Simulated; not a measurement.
## V_Be-P_C (−2) in a 81-atom cell of Be2C (Fm-3m)

One charge state (−2) of a complex in Be2C (Fm-3m), run in a cell of 81 host atoms with 1 site emptied and P put on another atom's site.

Calculated with an electronic-structure code; plane-wave PAW DFT, PBE, LDA and PBEsol; relaxation and single points of a defect supercell at fixed charge in a uniform background.

Report form: the programs' logs are mostly left out.

## 1. The structure

The cell holds 80 atoms: 53 Be, 26 C and 1 P. Its edges and angles: a = 9.182 Å, b = 9.182 Å, c = 9.182 Å, α = 60.0°, β = 60.0°, γ = 60.0°. It derives from Be2C (space group Fm-3m). Nearest the centre at fractional (0.375, 0.542, 0.375): P50 at 0.94 Å, Be13 at 1.79 Å, Be37 at 1.79 Å, Be10 at 1.79 Å, Be49 at 2.36 Å, Be46 at 2.36 Å, Be23 at 2.36 Å, C44 at 2.36 Å. The cell carries charge −2.

Screening for the image-charge correction: ε∞ = 6.98, ε0 = 14.93, computed on the host (DFPT, PBE).

The cell's shortest repeat is 9.2 Å.

The run is spin-polarised, with the moment locked to 1 μB.

## 2. Geometry, PBE

Random displacements of about 0.05 Å break the site symmetry at the start, so that the relaxation can reach a distorted minimum if there is one. Forces are taken at the zone centre alone. The cell holds 2 electrons more than the neutral one, with a uniform background that keeps it neutral on the whole. The electron count is odd, so at least one spin is unpaired; this run locks the moment at 1 μB.

qm2_M1.relax/input.yaml

```yaml
crystal:
  lattice:
    - [0.0, 2.16419706, 2.16419706]
    - [2.16419706, 0.0, 2.16419706]
    - [2.16419706, 2.16419706, 0.0]
  atoms:
    - { symbol: Be, position: [0.75, 0.75, 0.75] }
    - { symbol: Be, position: [0.25, 0.25, 0.25] }
    - { symbol: C, position: [0.0, 0.0, 0.0] }
  supercell: [3, 3, 3]
  defects: [{ vacancy: 40 }, { substitution: { at: 50, symbol: P } }]
total_charge: -2
basis:
  ecutwfc: 420
  xc_grid: 2
hamiltonian:
  xc: pbe
kpoints:
  mp_grid: { grid: [1, 1, 1] }
magnetization:
  spin_polarized: true
  initial_magnetization: 1
  spin_locking: { lock_magnetization: hard }
scf:
  occupations: { method: fixed }
  max_iter: 60
output:
  forces: true
  charged_corrections:
    epsilon: 6.98
    static_epsilon: 14.93
    defect_position: [0.375, 0.541667, 0.375]
relax:
  f_tol: 0.02
  max_steps: 80
  random_displacement: { amplitude: 0.05, seed: 9409 }
checkpoint:
  write: "../qm2_M1.relax.run"
  compress: false
  write_wavefunctions: true
  write_every: 100000
```

Started as:

```sh
dft run input.yaml --threads 2 --pin off --max-ram 3768MiB --backend cpu --events-out ev --progress --plain --runs-dir out
```

Elapsed: 95 s, on 2 threads of Arm Neoverse V1, shared host; peak memory 0.96 GiB; 3.1 min of CPU time.

The steps of the relaxation:

```
step  energy less that of the first step (eV)  largest force component (eV/Å)
   1                                   0.0000                          3.8365
   2                                  -3.2585                          2.0057
   3                                  -4.5826                          0.4714
   4                                  -3.6166                          1.3183
   5                                  -4.7234                          0.1263
   6                                  -4.5691                          0.6352
   7                                  -4.7436                          0.0629
   8                                  -4.7431                          0.0861
   9                                  -4.7478                          0.0194
```

Relaxation steps 4, 6, 8 were tried and not accepted.

The atoms that moved most (Å, from the sites as typed, ahead of the random displacement, the mean shift of all atoms taken out):

```
atom      dx      dy      dz  length
Be10  -0.132  -0.067  -0.135   0.200
Be37  -0.130   0.135   0.067   0.199
Be13   0.063   0.124  -0.124   0.186
Be46  -0.120  -0.096   0.096   0.181
 Be4  -0.001  -0.002   0.180   0.180
Be28   0.179   0.002  -0.002   0.179
Be31   0.000  -0.179   0.003   0.179
Be23   0.080  -0.072  -0.087   0.138
```

The largest force component ends at 0.0194 eV/Å, within the tolerance of 0.02 eV/Å. The energy fell by 4.75 eV, counted from the randomly displaced start.

Neighbours of the ideal centre at the end:

```
atom  distance (Å)
 P50         0.839
Be13         1.932
Be10         1.940
Be37         1.941
 C41         2.478
 C68         2.480
 C44         2.480
Be23         2.486
Be49         2.487
Be46         2.522
```

## 3. Levels and charges at this geometry

Defect states can disperse in a cell of this size, so the energy is taken again at a 2×2×2 shifted mesh, on the relaxed structure. This run also reports how far each state near the gap is spread, and the spin density at the nuclei.

The sampling is now a 2×2×2 shifted mesh.

qm2_M1.point/input.yaml

```yaml
crystal:
  checkpoint: "../qm2_M1.relax.run"
  host: checkpoint
total_charge: -2
basis:
  ecutwfc: 420
  xc_grid: 2
hamiltonian:
  xc: pbe
kpoints:
  mp_grid: { grid: [2, 2, 2], shift: [0.5, 0.5, 0.5] }
magnetization:
  spin_polarized: true
  initial_magnetization: 1
  spin_locking: { lock_magnetization: hard }
scf:
  occupations: { method: fermi_dirac, width: 0.01 }
  max_iter: 60
output:
  forces: true
  eigenvalues: true
  charged_corrections:
    epsilon: 6.98
    static_epsilon: 14.93
    defect_position: [0.375, 0.541667, 0.375]
  eigenstates: { localisation: true }
  populations: true
  efg: {}
checkpoint:
  read: "../qm2_M1.relax.run"
  write: "../qm2_M1.point.run"
  compress: false
  write_wavefunctions: false
  write_every: 100000
```

The job ended after 2.7 min (2 threads; peak memory 1.8 GiB; 5.3 min of CPU time).

Under PBE at a 2×2×2 shifted mesh the largest force component on this structure is 0.36 eV/Å, so it isn't at rest in these settings.

States next to the filling edge at the first k-point, on the run's own zero (eigenstates.tsv). The participation number counts the atoms that a state is spread over, of 80; bands count from 0.

```
spin  band  energy (eV)  occupation  participation  largest share on  share
down   102        8.309        1.00           39.1               C41   0.07
down   103        8.611        1.00           42.6               C68   0.07
down   104        8.675        1.00           35.9               P50   0.08
down   105        8.754        1.00           39.1               C41   0.08
down   106        9.478        1.00           43.4               C68   0.05
down   107        9.501        1.00           39.1               P50   0.07
down   108       11.828        0.00           76.2              Be46   0.02
down   109       11.907        0.00           77.6              Be28   0.02
down   110       11.929        0.00           77.8                C3   0.02
down   111       12.811        0.00           69.4              Be46   0.03
down   112       12.880        0.00           68.7               P50   0.04
  up   103        8.601        1.00           42.6               C68   0.07
  up   104        8.664        1.00           36.0               P50   0.08
  up   105        8.738        1.00           38.9               C41   0.08
  up   106        9.468        1.00           43.3               C68   0.06
  up   107        9.491        1.00           39.1               P50   0.07
  up   108       11.709        1.00           76.0              Be46   0.02
  up   109       11.819        0.00           77.6              Be28   0.02
  up   110       11.844        0.00           77.8                C6   0.02
  up   111       12.725        0.00           70.6              Be46   0.03
  up   112       12.812        0.00           69.7               P50   0.03
  up   113       12.878        0.00           75.6              Be31   0.02
```

Löwdin populations of the atoms near the centre, and their excess over far atoms of the same element, which can also hold differences between inequivalent host sites (the log counts sites from 0):

```
atom  distance from the centre (Å)  electrons  excess
 P50                          0.84      6.735       -
Be13                          1.93      0.557   0.003
Be10                          1.94      0.554   0.001
Be37                          1.94      0.553  -0.001
 C41                          2.48      6.331   0.031
 C68                          2.48      6.332   0.032
 C44                          2.48      6.329   0.029
Be23                          2.49      0.552  -0.001
```

The atoms' spheres hold 0.25 of the 1 μB, none over 0.01 μB.

Contact couplings A = (2/3) μ0 ge μB gN μN ρs / (2S h), for each element's most abundant magnetic isotope:

```
atom  isotope  distance from the centre (Å)  contact spin density (e/Å³)  A (MHz)
 P50      31P                          0.84                        0.470    126.1
 C53      13C                          3.23                        0.343     57.2
 C56      13C                          4.94                        0.332     55.3
 C15      13C                          4.93                        0.323     53.8
 C65      13C                          3.86                        0.300     50.0
 C27      13C                          3.23                        0.296     49.3
 C30      13C                          3.86                        0.283     47.2
 C24      13C                          3.23                        0.252     42.0
 C36      13C                          4.41                        0.244     40.7
 C47      13C                          3.23                        0.243     40.4
```

## 4. Single point, LDA

LDA on the same structure is run to see how far the result rests on the functional, though not on the errors that semilocal functionals share; the sampling changes too, to the zone centre alone, so differences hold both changes.

The sampling is now the zone centre alone.

qm2_M1.lda/input.yaml

```yaml
crystal:
  checkpoint: "../qm2_M1.relax.run"
  host: checkpoint
total_charge: -2
basis:
  ecutwfc: 420
  xc_grid: 2
hamiltonian:
  xc: lda
kpoints:
  mp_grid: { grid: [1, 1, 1] }
magnetization:
  spin_polarized: true
  initial_magnetization: 1
  spin_locking: { lock_magnetization: hard }
scf:
  occupations: { method: fermi_dirac, width: 0.01 }
  max_iter: 60
output:
  forces: true
  eigenvalues: true
  charged_corrections:
    epsilon: 6.98
    static_epsilon: 14.93
    defect_position: [0.375, 0.541667, 0.375]
checkpoint:
  write: "../qm2_M1.lda.run"
  compress: false
  write_wavefunctions: false
  write_every: 100000
```

Elapsed: 19 s, on 2 threads; peak memory 0.91 GiB.

Under LDA at the zone centre alone the largest force component on this structure is 0.09 eV/Å. Filled and empty levels lie 0.13 eV apart, against 0.26 eV under PBE at the same k-points.

The atoms' spheres hold 0.28 of the 1 μB, none over 0.03 μB.

## 5. Single point, PBEsol

PBEsol on the same structure is run to see how far the result rests on the functional, though not on the errors that semilocal functionals share.

qm2_M1.pbesol/input.yaml, as its differences from qm2_M1.lda/input.yaml of step 4:

```diff
@@ -8,3 +8,3 @@
 hamiltonian:
-  xc: lda
+  xc: pbesol
 kpoints:
@@ -26,3 +26,4 @@
 checkpoint:
-  write: "../qm2_M1.lda.run"
+  read: "../qm2_M1.relax.run"
+  write: "../qm2_M1.pbesol.run"
   compress: false
```

The job ended after 15 s (2 threads; peak memory 0.95 GiB; 29 s of CPU time).

Under PBEsol at the zone centre alone the largest force component on this structure is 0.03 eV/Å. Filled and empty levels lie 0.22 eV apart, against 0.26 eV under PBE at the same k-points.

The atoms' spheres hold 0.25 of the 1 μB, none over 0.03 μB.

From the caveats of place-levels on the PBE run of this state at a 2×2×2 shifted mesh, each cut to its opening words:

- charge −2 (1 μB): how wide its charge is, is not read beside other atoms or cores, and a band state would take no correction
- charge −2 (1 μB): a band-filling correction moves a carrier to the host's band edge, which changes its energy by -0.966 eV
- charge −2 (1 μB): the host's ions (past the first shell or, of a walk that freed a part, those that it held) aren't shown at rest: they stand up to 0.182 Å off their sites, 1.12 [...]
- charge −2 (1 μB): its moments are held at its close (magnetization.spin_locking), by a field of 0.210 eV a Bohr magneton, and its energy and levels are of the state that this [...]

Against step 4 (now PBEsol), the absolute moment goes from 1.08 to 1.14 μB.

## 6. Results

- charge: −2
- total moment: 1.00 μB, locked in the input
- energy gained in the first finished relaxation of this state as set up: 4.75 eV, from the randomly displaced start
- largest displacement from the ideal sites (PBE): 0.20 Å
- atoms nearest to the centre (PBE): P 0.84, Be 1.93, Be 1.94, Be 1.94, C 2.48, C 2.48, C 2.48, Be 2.49, Be 2.49, Be 2.52 Å
- states at the filling edge: highest filled above lowest empty

At charge −2 the cell relaxes by 4.75 eV from its start (a figure that depends in part on that start) in its first finished relaxation; after the last one (PBE) atoms stand up to 0.20 Å from the ideal sites. place-levels (PBE) holds charge −2 at 1 μB, and puts (−1/−2) at 1.30 eV (with band filling) above the valence top, with a gap of 1.17 eV. The energy fell by 4.748 eV from the randomly displaced start; against the sites as typed, Be10 ends farthest off, by 0.20 Å, once the mean shift is taken out. Under PBE at a 2×2×2 shifted mesh the largest force component on this structure is 0.36 eV/Å, so it isn't at rest in these settings. Under PBE at a 2×2×2 shifted mesh, the highest filled level lies above the lowest empty one, over k-points or spin channels, under a smearing of 0.01 eV. Under PBE at a 2×2×2 shifted mesh, the place-levels run that reads this state adds a band-filling term of -0.97 eV, which it does where it finds carriers beyond a band edge of the host. Under PBE the spin or a carrier reads as spread out; as far as it is, those hyperfine couplings shrink as the cell grows and aren't those of a centre alone. Under LDA at the zone centre alone, the place-levels run that reads this state adds a band-filling term of -1.45 eV, which it does where it finds carriers beyond a band edge of the host. Under PBEsol at the zone centre alone, the place-levels run that reads this state adds a band-filling term of -1.42 eV, which it does where it finds carriers beyond a band edge of the host. Keep in mind: PBE makes the gap too small and tends to spread out bound carriers; force components of up to 0.36 eV/Å remain in a run at the final settings.

[Logs are printed without paths, hosts, clocks, repeated set-up lines and the standing remarks that a program may print on its own settings, such as how far it seeks lower states.]

[Hosts, paths, dates, database ids (printed as entryN), source tags and the programs' standing remarks are cut or masked in the printed files.]

[A defect's name tells the site on which it was built; relaxed atoms can leave that site.]

[For some hosts the program warned that the k-mesh of the response run may be too coarse for force constants and the static dielectric constant; such warnings are not shown here.]
